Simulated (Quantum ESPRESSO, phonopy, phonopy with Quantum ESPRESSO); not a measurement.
```
Grüneisen parameters and expansion of KBr (Fm-3m)
1.0
     0.00000    3.16992    3.16992
     3.16992    0.00000    3.16992
     3.16992    3.16992    0.00000
K Br
1 1
Direct
  0.00000 0.00000 0.00000
  0.50000 0.50000 0.50000
# method: DFT LDA, scalar-relativistic, plane waves, GBRV ultrasoft pseudopotentials
# program: Quantum ESPRESSO 7.5, phonopy with Quantum ESPRESSO 4.10.0 / 7.5 and phonopy 4.10.0
# settings of one run: cutoff 40 Ry, 6×6×6 k-mesh, fixed occupations, 2×2×2 supercell, supercell k mesh 3×3×3, displacement 0.02 Å
# notes: The printed pressures lie 0.64 GPa below −dE/dV of the same runs on average, in a series that spans 1.9 GPa: energy and stress disagree, as they do when the basis is incomplete, so the pressures are not converged, and volume, bulk modulus and expansion from the fit are rough. The supercell is 7.5 Å across at its narrowest and was not tested against a larger one: only its own wavevectors are exact, and acoustic branches between them, with the entropy at low temperature, can be off.
# volume expansion coefficient at 300 K: 131.1 1e-6/K
# isothermal bulk modulus at 300 K: 14.87 GPa
# C_P at 300 K: 26.03 J/mol-atom/K
# Grüneisen parameter at 300 K: 1.599
# mean mode Grüneisen parameter at 300 K: 1.49
```

Wall times in the study that this comes from, which may hold more runs than are used here (LDA, KBr, cutoff 40 Ry), on shared hosts:

| program | run | atoms | k-mesh | supercell | hardware | runs | wall time |
| --- | --- | --- | --- | --- | --- | --- | --- |
| Quantum ESPRESSO's pw.x | SCF | 2 | 6×6×6 | – | 4 MPI ranks of Arm Neoverse V1 | 7 | 4.1 to 6.4 s each |
| Quantum ESPRESSO's pw.x | cell relaxation | 2 | 6×6×6 | – | 4 MPI ranks of Arm Neoverse V1 | 1 | 33 s |
| Quantum ESPRESSO's ph.x | phonons by linear response | 2 | 6×6×6 | – | 4 MPI ranks of Arm Neoverse V1 | 6 | 68 to 72 s each |
| Quantum ESPRESSO's pw.x | SCF | 16 in the unit cell | 3×3×3 | 2×2×2 | 2 MPI ranks of Arm Neoverse V1 | 7 | 6.2 to 7.8 min each |

Each time is that of one step. Some steps read the files of earlier runs, which need not all be listed here.

[Logs are printed without paths, hosts, clocks, repeated set-up lines and the standing remarks that a program may print on its own settings, such as how far it seeks lower states.]

[Hosts, paths, dates, database ids (printed as entryN), source tags and the programs' standing remarks are cut or masked in the printed files.]

[A step with changed settings may run another functional than the one named; its input shows which.]
